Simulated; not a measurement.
# Bands by layer and vacuum level of bilayer VClO, part 2 of 2

How far below the vacuum do the levels of bilayer VClO lie, and where along the normal do they sit?

DFT, PBEsol+U, plane-wave PAW, default files, scalar-relativistic.

So far, gap on the k-mesh (eV): step 3 (relaxation) 1.42.

### 4. Bands by layer (continued)

The DOS has structure finer than the step of the table below, so its rows give means over 1 eV, whole bins alone (the curve runs from -20.7 to 2.68 eV). Peaks (eV: height): total -17.7: 11.2, -14.5: 15.3, -4.4: 13.9, -2.3: 19.6; Cl 3p -2.9: 9.57, -2.3: 12.1; O 2p -5.6: 5.61, -4.4: 6.30, -2.5: 6.27, -0.3: 1.65; V 3d -4.4: 2.67, -2.9: 2.19, -0.8: 6.39, 2.0: 4.08; V 4s -18.5: 0.642, -14.6: 0.742, -5.6: 0.290, -4.5: 0.260.

* holds the states left over by the projection beside any projected weight of its own. DOS against E, zero at the valence-band maximum; means over each step; 7 of 8 lines; values in states/eV/cell:

```csv
E (eV),total,Cl 3p,O 2p,V 3d,V 4s,V 4p*,Cl 3s
-20,0,0,0,0,0,0,0
-19,1.05,0.00148,0.00431,0.0200,0.237,0.0108,0.00124
-18,6.41,0.00604,0.0271,0.378,0.355,0.0751,0.00428
-17,0.539,2.1e-4,0.00113,0.0509,0.00181,0.00316,1.3e-4
-16,0,0,0,0,0,0,0
-15,4.43,0.0220,0.00732,0.0802,0.244,0.0114,4.02
-14,3.57,0.0196,0.00488,0.104,0.0695,0.00894,3.35
-13,0,0,0,0,0,0,0
-12,0,0,0,0,0,0,0
-11,0,0,0,0,0,0,0
-10,0,0,0,0,0,0,0
-9,0,0,0,0,0,0,0
-8,0,0,0,0,0,0,0
-7,0.518,0.0200,0.320,0.141,0.0304,0.00501,8.1e-4
-6,4.64,0.245,3.11,0.995,0.192,0.0651,0.0217
-5,8.56,1.78,4.71,1.69,0.183,0.123,0.0363
-4,10.3,3.85,4.21,1.85,0.169,0.118,0.0473
-3,13.0,7.39,3.63,1.61,0.130,0.143,0.0747
-2,11.2,7.16,2.68,1.23,0.0296,0.106,0.0250
-1,4.84,0.786,0.653,3.33,0.0251,0.0337,0.00567
0,2.91,0.450,0.609,1.79,0.0266,0.0268,0.00263
1,0.370,0.00591,0.0105,0.344,6.6e-4,0.00588,2.7e-4
2,3.34,0.149,0.159,2.91,0.0200,0.0533,0.00116
```

Simulated valence spectra by photon energy, shown to 13 eV, since a deeper line would dwarf them at some energies; the 100 % can be that line's tail at the edge; this run's widths, added to any smearing of the DOS itself: Gaussian 0.3 eV, Lorentzian 0.2 eV plus 0.03 an eV of depth. Intensity against binding energy, zero at the valence-band maximum; values in % of the maximum within 13 eV:

```csv
binding energy (eV),21.2 eV,150 eV,900 eV,1486.7 eV,8047.8 eV
-1,1.43,2.07,1.43,1.36,1.63
0,14.2,25.4,12.7,10.7,8.09
1,27.9,51.5,26.8,22.7,16.3
2,69.0,68.6,72.4,72.8,72.4
3,79.0,82.0,80.6,80.9,87.8
4,59.1,66.0,50.6,48.9,52.2
5,48.2,55.8,33.2,30.7,34.1
6,25.3,30.3,14.9,13.3,17.7
7,5.27,6.61,3.68,3.49,5.73
8,1.30,1.69,1.44,1.60,3.83
9,0.707,1.05,1.21,1.49,4.48
10,0.462,0.855,1.33,1.76,6.11
11,0.329,0.869,1.77,2.49,9.50
12,-,1.15,2.96,4.34,17.7
```

Maxima picked by a test of local sharpness, so broad peaks and shoulders can be missing; peaks within 0.45 eV of a curve's cut are left out. Valence peaks, by row:

```csv
photon energy (eV),binding energy (eV),height (% of the maximum within 13 eV),main shell,its share (%)
21.2,4.45,67.5,O 2p,49.19
21.2,2.4,100,Cl 3p,62.8
21.2,0.6497,37.67,V 3d,56.79
150,17.8,37.95,O 2s,88.6
150,14.5,31.18,Cl 3s,89.25
150,4.45,76,O 2p,38.23
150,2.4,100,Cl 3p,52.21
150,0.6997,70.54,V 3d,80.59
900,17.8,74.99,O 2s,95.08
900,14.5,111.4,Cl 3s,96.52
900,4.4,54.31,Cl 3p,59.2
900,2.4,100,Cl 3p,81.28
900,0.6997,35.31,V 3d,59.51
1487,17.8,92,O 2s,94.98
1487,14.5,173,Cl 3s,97.3
1487,4.4,51.87,Cl 3p,64.84
1487,2.4,100,Cl 3p,84.88
1487,0.6497,29.53,V 3d,50.03
8048,17.8,210.4,O 2s,91.35
8048,14.5,775.6,Cl 3s,98.17
8048,4.4,55.33,Cl 3p,60.73
8048,2.4,100,Cl 3p,84.62
8048,0.6497,20.59,Cl 3p,58.57
```

The planar mean, electrostatic potential oscillates, so the rows of the table below give means over windows of 1.9 Å about each position, cut where the curve ends. Its maxima inside the range that stand out by 2 % of the span (Å: eV): 8.3: 0.0576, 10.2: -7.59, 12.0: -0.130, 14.0: 5.45, 16.1: -0.130, 17.9: -7.59, 19.8: 0.0576. Its minima: 7.6: -3.76, 9.7: -8.77, 10.7: -8.82, 12.7: -3.81, 15.4: -3.81, 17.4: -8.82, 18.4: -8.77, 20.5: -3.76.

From the valence-band maximum. Planar mean, electrostatic potential against z; means over each step:

```csv
z (Å),"planar mean, electrostatic potential (eV)"
0.95,6.52
2.85,6.52
4.75,6.52
6.65,3.08
8.55,-3.17
10.45,-7.69
12.35,-2.26
14.25,2.50
16.15,-3.04
18.05,-7.82
19.95,-2.41
21.85,5.04
23.75,6.52
25.65,6.52
27.55,6.52
```

The intensity has structure finer than the step of the table below, so its rows give means over 1 eV, whole bins alone (the curve runs from -20.7 to 1.38 eV). Peaks (eV: height): Cl K-beta -2.5: 99.9; Cl K-beta, E along x -4.0: 79.3; Cl K-beta, E along y -2.3: 138; Cl K-beta, E along z -2.8: 109; Cl L2,3 -14.5: 100.0.

Shapes are the site's partial DOS without matrix elements, which overweights lines from ligand s bands. Intensity against emission energy less the core level's binding energy, zero at the valence-band maximum; means over each step; 7 of 10 lines; values in % of the unpolarised maximum:

```csv
emission energy less the core level's binding energy (eV),Cl K-beta,"Cl K-beta, E along x","Cl K-beta, E along y","Cl K-beta, E along z","Cl L2,3",V L-alpha,O K
-20,0.135,0.132,0.124,0.148,0.375,0.409,0.0954
-19,0.169,0.152,0.146,0.208,0.584,1.48,0.207
-18,0.210,0.179,0.183,0.267,0.993,5.22,0.409
-17,0.221,0.212,0.197,0.255,1.96,2.92,0.223
-16,0.270,0.274,0.222,0.314,6.63,0.856,0.165
-15,0.458,0.463,0.296,0.614,56.3,2.04,0.271
-14,0.499,0.494,0.326,0.676,51.3,2.07,0.285
-13,0.417,0.434,0.349,0.469,5.79,0.511,0.256
-12,0.478,0.508,0.420,0.507,1.82,0.358,0.321
-11,0.601,0.648,0.526,0.630,0.907,0.380,0.432
-10,0.796,0.870,0.683,0.836,0.546,0.483,0.626
-9,1.12,1.25,0.933,1.19,0.367,0.715,1.02
-8,1.75,1.98,1.39,1.88,0.270,1.40,2.15
-7,3.43,3.85,2.53,3.90,0.256,6.47,11.9
-6,8.63,9.92,5.17,10.8,0.491,22.2,53.9
-5,27.2,40.3,11.9,29.3,0.748,39.3,88.7
-4,52.6,76.4,28.5,52.9,0.929,43.2,80.3
-3,85.5,70.6,86.9,98.9,1.28,40.0,71.5
-2,75.9,47.8,114,65.4,0.562,33.4,51.2
-1,24.3,20.8,36.7,15.4,0.188,72.1,16.6
0,10.4,9.96,15.6,5.79,0.110,45.6,12.4
```

Window up to 2.7 eV. Shell moments, by row:

```csv
element,shell,occupied states an atom,centre of occupied part (eV),rms width of occupied part (eV),centre up to the window's top (eV),rms width up to the window's top (eV)
Cl,3s,1.898,-14.23,1.826,-14.23,1.843
Cl,3p,5.432,-2.954,1.225,-2.915,1.297
V,4s,0.4234,-11.18,6.57,-11.01,6.695
V,4p*,0.1823,-5.597,5.168,-4.872,5.409
V,3d,3.319,-3.319,3.584,-2.133,3.861
O,2s,1.747,-17.64,2.025,-17.48,2.682
O,2p,4.991,-3.951,1.65,-3.89,1.751
```

Shapes are the site's partial DOS without matrix elements, which overweights lines from ligand s bands. Emission peaks, by row:

```csv
line,energy (eV),height (%)
Cl K-beta,-2.5,100
"Cl K-beta, E along x",-4.05,79.33
"Cl K-beta, E along y",-2.3,138.9
"Cl K-beta, E along z",-2.8,109.3
"Cl L2,3",-14.5,100
V L-alpha,-17.75,6.468
V L-alpha,-4.5,48.68
V L-alpha,-2.65,41.78
V L-alpha,-0.6497,100
O K,-4.55,100
O K,-2.5,85.93
O K,-0.4497,23.29
"O K, E along x",-4.7,95.57
"O K, E along x",-2.45,95.17
"O K, E along x",-0.3997,33.32
"O K, E along y",-5.6,116.9
"O K, E along y",-4.3,78.91
"O K, E along y",-2.65,67.25
"O K, E along y",-0.6997,7.78
"O K, E along z",-4.55,129.5
"O K, E along z",-2.5,98.05
"O K, E along z",-0.4997,30.09
```

Recipe: projected DOS times atomic cross section and asymmetry factor (unpolarised light, 54.7° from the beam), occupied states only, Fermi edge at 300 K, a Lorentzian width of 0.2 eV growing by 0.03 eV per eV of binding energy, and a resolution of 0.3 eV. Each atom is damped by exp[−depth/(λ cos θ)], θ = 0° from the normal, λ from the universal curve. Curves are cut 10 eV under the photon energy, above any shell that the free atom's threshold puts out of reach, or at the lower edge of the window: 11.2 eV at 21.2 eV, 20.7 eV at 150 eV, 20.7 eV at 900 eV, 20.7 eV at 1486.7 eV and 20.7 eV at 8047.8 eV. A star in tables and legends marks shells that hold the states left over by the projection (0.6 % of the filled ones), a stand-in for orbitals that the files don't project on. Matrix elements of the solid and inelastic losses aren't modelled, nor non-dipole terms, which matter above 3 keV.

How the area divides among the shells (%):

```csv
shell,21.2 eV,150 eV,900 eV,1486.7 eV,8047.8 eV
Cl 3s,0.0,7.4,25.4,34.0,62.0
Cl 3p,43.3,24.1,33.4,29.9,12.0
V 4s,0.0,0.3,1.1,1.5,3.7
V 3d,18.0,33.5,10.9,6.6,0.7
O 2s,0.0,11.9,22.2,23.3,20.7
O 2p,38.6,22.8,6.9,4.5,0.8
```

Regions along c: top from 17.9 to 24.5 Å, middle from 11.4 to 16.7 Å.

The largest force component on a free atom is 0.061 eV/Å. The relaxation held a dispersion term that this run leaves out, so the two needn't agree; the term doesn't enter the levels.

### 5. A slab without images along the normal

Cutting the Coulomb interaction along the normal removes the images by another route.

The input, input.yaml:

```yaml
crystal:
  lattice:
    - [3.2976042475, 0.0, 0.0]
    - [0.0, 3.7479997306, 0.0]
    - [0.0, 0.0, 28.097378]
  atoms:
    - { symbol: Cl, position: [0.5, 0.5, 0.7303349452] }
    - { symbol: V, position: [0.0, 0.5, 0.6698473925], spin: 2.0 }
    - { symbol: O, position: [0.0, 0.0, 0.6491867758] }
    - { symbol: O, position: [0.5, 0.5, 0.6246444612] }
    - { symbol: V, position: [0.5, 0.0, 0.6039957675], spin: 2.0 }
    - { symbol: Cl, position: [0.0, 0.0, 0.543820445] }
    - { symbol: Cl, position: [0.5, 0.5, 0.456179555] }
    - { symbol: V, position: [0.0, 0.5, 0.3960042325], spin: 2.0 }
    - { symbol: O, position: [0.0, 0.0, 0.3753555388] }
    - { symbol: O, position: [0.5, 0.5, 0.3508132242] }
    - { symbol: V, position: [0.5, 0.0, 0.3301526075], spin: 2.0 }
    - { symbol: Cl, position: [0.0, 0.0, 0.2696650548] }
  periodic: [true, true, false]
magnetization:
  spin_polarized: true
kpoints:
  mp_grid: { grid: [8, 8, 1] }
scf:
  occupations: { method: fermi_dirac, width: 0.02 }
  n_extra_bands: 12
hamiltonian:
  xc: pbesol
  pseudopotentials: { kind: paw }
  hubbard:
    projectors: ortho-atomic
    sites: [{ species: V, l: d, u_eff: 3.25 }]
output:
  forces: true
  write_potential: true
  volumetric_format: []
  dos:
    projected: true
    de: 0.05
    e_range: [-30, 12]
    method: { smearing: { sigma: 0.12, scheme: gaussian } }
```

On the command line:

```bash
$ dft run input.yaml --threads 4 --pin off --max-ram 14336MiB --backend cpu --events-out ev --progress --plain --runs-dir out
```

The job ended after 7.4 min (4 threads of Arm Neoverse V1, shared host; peak memory 5.4 GiB).

This step gave:

| Property | Result |
| --- | --- |
| free energy | -18031.0628 eV |
| Fermi energy | -5.824 eV |
| absolute magnetization | 8.399 μB |

The DOS has structure finer than the step of the table below, so its rows give means over 1 eV, whole bins alone (the curve runs from -20.7 to 2.68 eV). Peaks (eV: height): total -17.7: 11.2, -14.5: 15.3, -4.4: 13.9, -2.3: 19.6; Cl 3p -2.9: 9.57, -2.3: 12.1; O 2p -5.6: 5.61, -4.4: 6.30, -2.5: 6.27, -0.3: 1.65; V 3d -4.4: 2.67, -2.9: 2.19, -0.8: 6.39, 2.0: 4.08; V 4s -18.5: 0.642, -14.6: 0.742, -5.6: 0.290, -4.5: 0.260.

* holds the states left over by the projection beside any projected weight of its own. DOS against E, zero at the valence-band maximum; means over each step; 7 of 8 lines; values in states/eV/cell:

```csv
E (eV),total,Cl 3p,O 2p,V 3d,V 4s,V 4p*,Cl 3s
-20,0,0,0,0,0,0,0
-19,1.05,0.00148,0.00431,0.0200,0.237,0.0108,0.00124
-18,6.41,0.00604,0.0271,0.378,0.355,0.0751,0.00427
-17,0.539,2.1e-4,0.00113,0.0509,0.00181,0.00316,1.3e-4
-16,0,0,0,0,0,0,0
-15,4.43,0.0220,0.00732,0.0802,0.244,0.0114,4.02
-14,3.57,0.0196,0.00489,0.104,0.0696,0.00894,3.35
-13,0,0,0,0,0,0,0
-12,0,0,0,0,0,0,0
-11,0,0,0,0,0,0,0
-10,0,0,0,0,0,0,0
-9,0,0,0,0,0,0,0
-8,0,0,0,0,0,0,0
-7,0.518,0.0200,0.320,0.141,0.0304,0.00502,8.1e-4
-6,4.64,0.245,3.11,0.995,0.192,0.0651,0.0217
-5,8.56,1.78,4.71,1.69,0.183,0.123,0.0363
-4,10.3,3.85,4.21,1.85,0.169,0.118,0.0473
-3,13.0,7.39,3.63,1.61,0.130,0.143,0.0747
-2,11.2,7.16,2.68,1.23,0.0296,0.106,0.0250
-1,4.84,0.786,0.653,3.33,0.0251,0.0337,0.00567
0,2.91,0.450,0.609,1.79,0.0266,0.0268,0.00263
1,0.370,0.00591,0.0105,0.344,6.6e-4,0.00589,2.7e-4
2,3.34,0.149,0.159,2.91,0.0200,0.0533,0.00116
```

Simulated valence spectra by photon energy, shown to 13 eV, since a deeper line would dwarf them at some energies; the 100 % can be that line's tail at the edge; this run's widths, added to any smearing of the DOS itself: Gaussian 0.2 eV, Lorentzian 0.1 eV plus 0.08 an eV of depth. Intensity against binding energy, zero at the valence-band maximum; values in % of the maximum within 13 eV:

```csv
binding energy (eV),21.2 eV,150 eV,600 eV,1486.7 eV,5950 eV
-1.0,1.15,1.75,1.46,1.52,2.38
-0.5,1.81,3.04,2.31,2.20,2.98
0.0,9.26,21.4,12.8,9.40,8.15
0.5,27.2,64.2,38.6,27.9,21.0
1.0,19.8,47.3,29.2,21.5,16.3
1.5,20.4,27.0,23.4,21.9,20.1
2.0,70.9,68.8,72.7,73.6,66.1
2.5,97.4,98.0,96.7,96.5,89.3
3.0,76.4,80.0,78.8,79.7,81.4
3.5,54.8,61.4,54.9,54.1,56.6
4.0,51.7,62.8,49.8,47.1,49.9
4.5,54.7,69.2,50.8,46.8,50.9
5.0,37.8,51.6,33.0,29.0,34.9
5.5,26.0,37.7,21.1,17.8,25.0
6.0,18.4,27.7,15.1,12.9,20.4
6.5,9.68,15.1,8.62,7.81,13.7
7.0,4.62,7.28,4.60,4.71,9.61
7.5,2.26,3.60,2.77,3.40,8.19
8.0,1.43,2.39,2.19,3.09,8.35
8.5,1.02,1.86,1.98,3.12,9.13
9.0,0.781,1.59,1.95,3.33,10.4
9.5,0.622,1.46,2.04,3.72,12.1
10.0,0.509,1.43,2.23,4.29,14.4
10.5,0.426,1.47,2.55,5.13,17.8
11.0,0.362,1.61,3.04,6.36,22.5
11.5,-,1.87,3.81,8.21,29.7
12.0,-,2.32,5.04,11.2,41.2
12.5,-,3.11,7.18,16.3,61.2
```

Maxima picked by a test of local sharpness, so broad peaks and shoulders can be missing; peaks within 0.45 eV of a curve's cut are left out. Valence peaks, by row:

```csv
photon energy (eV),binding energy (eV),height (% of the maximum within 13 eV),main shell,its share (%)
21.2,4.4,55.73,Cl 3p,48.78
21.2,2.4,100,Cl 3p,73.53
21.2,0.6497,27.63,Cl 3p,40.3
150,17.85,28.26,O 2s,89.17
150,14.55,23.74,Cl 3s,86.23
150,4.4,69.89,O 2p,39.06
150,2.4,100,Cl 3p,54.38
150,0.6997,69.38,V 3d,78.45
600,17.85,50.81,O 2s,92.38
600,14.55,62.13,Cl 3s,92.74
600,4.35,52.14,Cl 3p,57.44
600,2.35,100,Cl 3p,80.28
600,0.6997,41.27,V 3d,63.52
1487,17.85,83.04,O 2s,90.73
1487,14.55,149.7,Cl 3s,95.32
1487,4.35,48.31,Cl 3p,67.14
1487,2.35,100,Cl 3p,86.68
1487,0.6997,29.33,V 3d,45.85
5950,17.8,194.4,O 2s,84.28
5950,14.55,588.8,Cl 3s,96.92
5950,4.4,51.91,Cl 3p,52.08
5950,2.4,90.59,Cl 3p,79.92
5950,0.6497,21.5,Cl 3p,51.26
```

The planar mean, electrostatic potential oscillates, so the rows of the table below give means over windows of 1.93 Å about each position, cut where the curve ends. Its maxima inside the range that stand out by 2 % of the span (Å: eV): 8.3: -0.0662, 10.2: -7.55, 12.0: -0.107, 14.1: 5.45, 16.0: -0.0866, 17.9: -7.59, 19.7: 0.0532. Its minima: 7.6: -3.75, 9.7: -8.78, 10.6: -8.73, 12.8: -3.77, 15.3: -3.83, 17.4: -8.82, 18.4: -8.80, 20.4: -3.74.

From the valence-band maximum. Planar mean, electrostatic potential against z; means over each step:

```csv
z (Å),"planar mean, electrostatic potential (eV)"
0.96,6.52
2.90,6.52
4.83,6.51
6.76,2.51
8.69,-3.54
10.62,-7.30
12.55,-1.69
14.48,1.85
16.41,-3.67
18.34,-7.23
20.27,-1.55
22.20,6.01
24.13,6.52
26.06,6.52
27.99,6.52
29.92,6.52
31.85,6.52
33.78,6.52
35.71,6.52
37.64,6.52
39.57,6.52
41.50,6.52
43.43,6.52
45.36,6.52
47.29,6.52
49.22,6.52
```

Spectra as before, but with a recipe of its own (widths, and in some runs the light), which changes peak heights and what is resolved: Gaussian 0.2 eV, Lorentzian 0.1 eV plus 0.08 times the binding energy, linear light, analyser at 10°, emission 0° from the normal, Fermi edge at 300 K; some photon energies differ too.

Side by side:

```csv
quantity,this run,base run,difference
"ionisation potential, upper face (eV)",6.524,6.5241,-1.0e-4
upper vacuum level less the lowest empty level (Kohn–Sham affinity) (eV),5.0992,5.0993,-1.0e-4
gap on the k-mesh (eV),1.4248,1.4248,-6.2e-5
```

The ionisation potential, upper vacuum level less the lowest empty level (Kohn–Sham affinity) and gap on the k-mesh move by 0.00 eV at most against the base run, so this change doesn't matter for them.

### 6. Summary of results

```
ionisation potential          : 6.52 eV
electron affinity (Kohn–Sham) : 5.10 eV
```

The valence top of bilayer VClO lies 6.52 eV below the vacuum and the lowest empty level 5.10 eV. At 21.2 eV the valence spectrum has its highest listed peaks within 10.8 eV at 0.6 eV (V 3d), 2.4 eV (Cl 3p) and 4.4 eV (mixed, O 2p leading). At 1486.7 eV the valence spectrum has its highest listed peaks within 13 eV at 0.6 eV (V 3d), 2.4 eV (Cl 3p) and 4.4 eV (Cl 3p), and the deeper Cl 3s line at 14.5 eV is higher still. The shell named is the one with most of the intensity, cross sections included, not always the one with most states there. In the main run, from 1486.7 eV towards hard X-rays the Cl 3s share grows by 28 points, as its cross section falls more slowly with photon energy than those of the shells it gains on. With Coulomb interaction cut along the normal, the ionisation potential stays within 0.02 eV. The state is magnetic, reached from one typed start. The metal moments are parallel here, while many such compounds order antiferromagnetically, which changes gaps and band edges. The affinity uses the Kohn–Sham gap, which is too small, so the true affinity is lower and the true ionisation potential usually higher.

[Logs are printed without paths, hosts, clocks, repeated set-up lines and the standing remarks that a program may print on its own settings, such as how far it seeks lower states.]

[Hosts, paths, dates, database ids (printed as entryN), source tags and the programs' standing remarks are cut or masked in the printed files.]

[Maps of the electrostatic potential energy from the program leave out the sawtooth potential of an applied field or a dipole correction, so their vacuum need not be flat; work functions include it.]
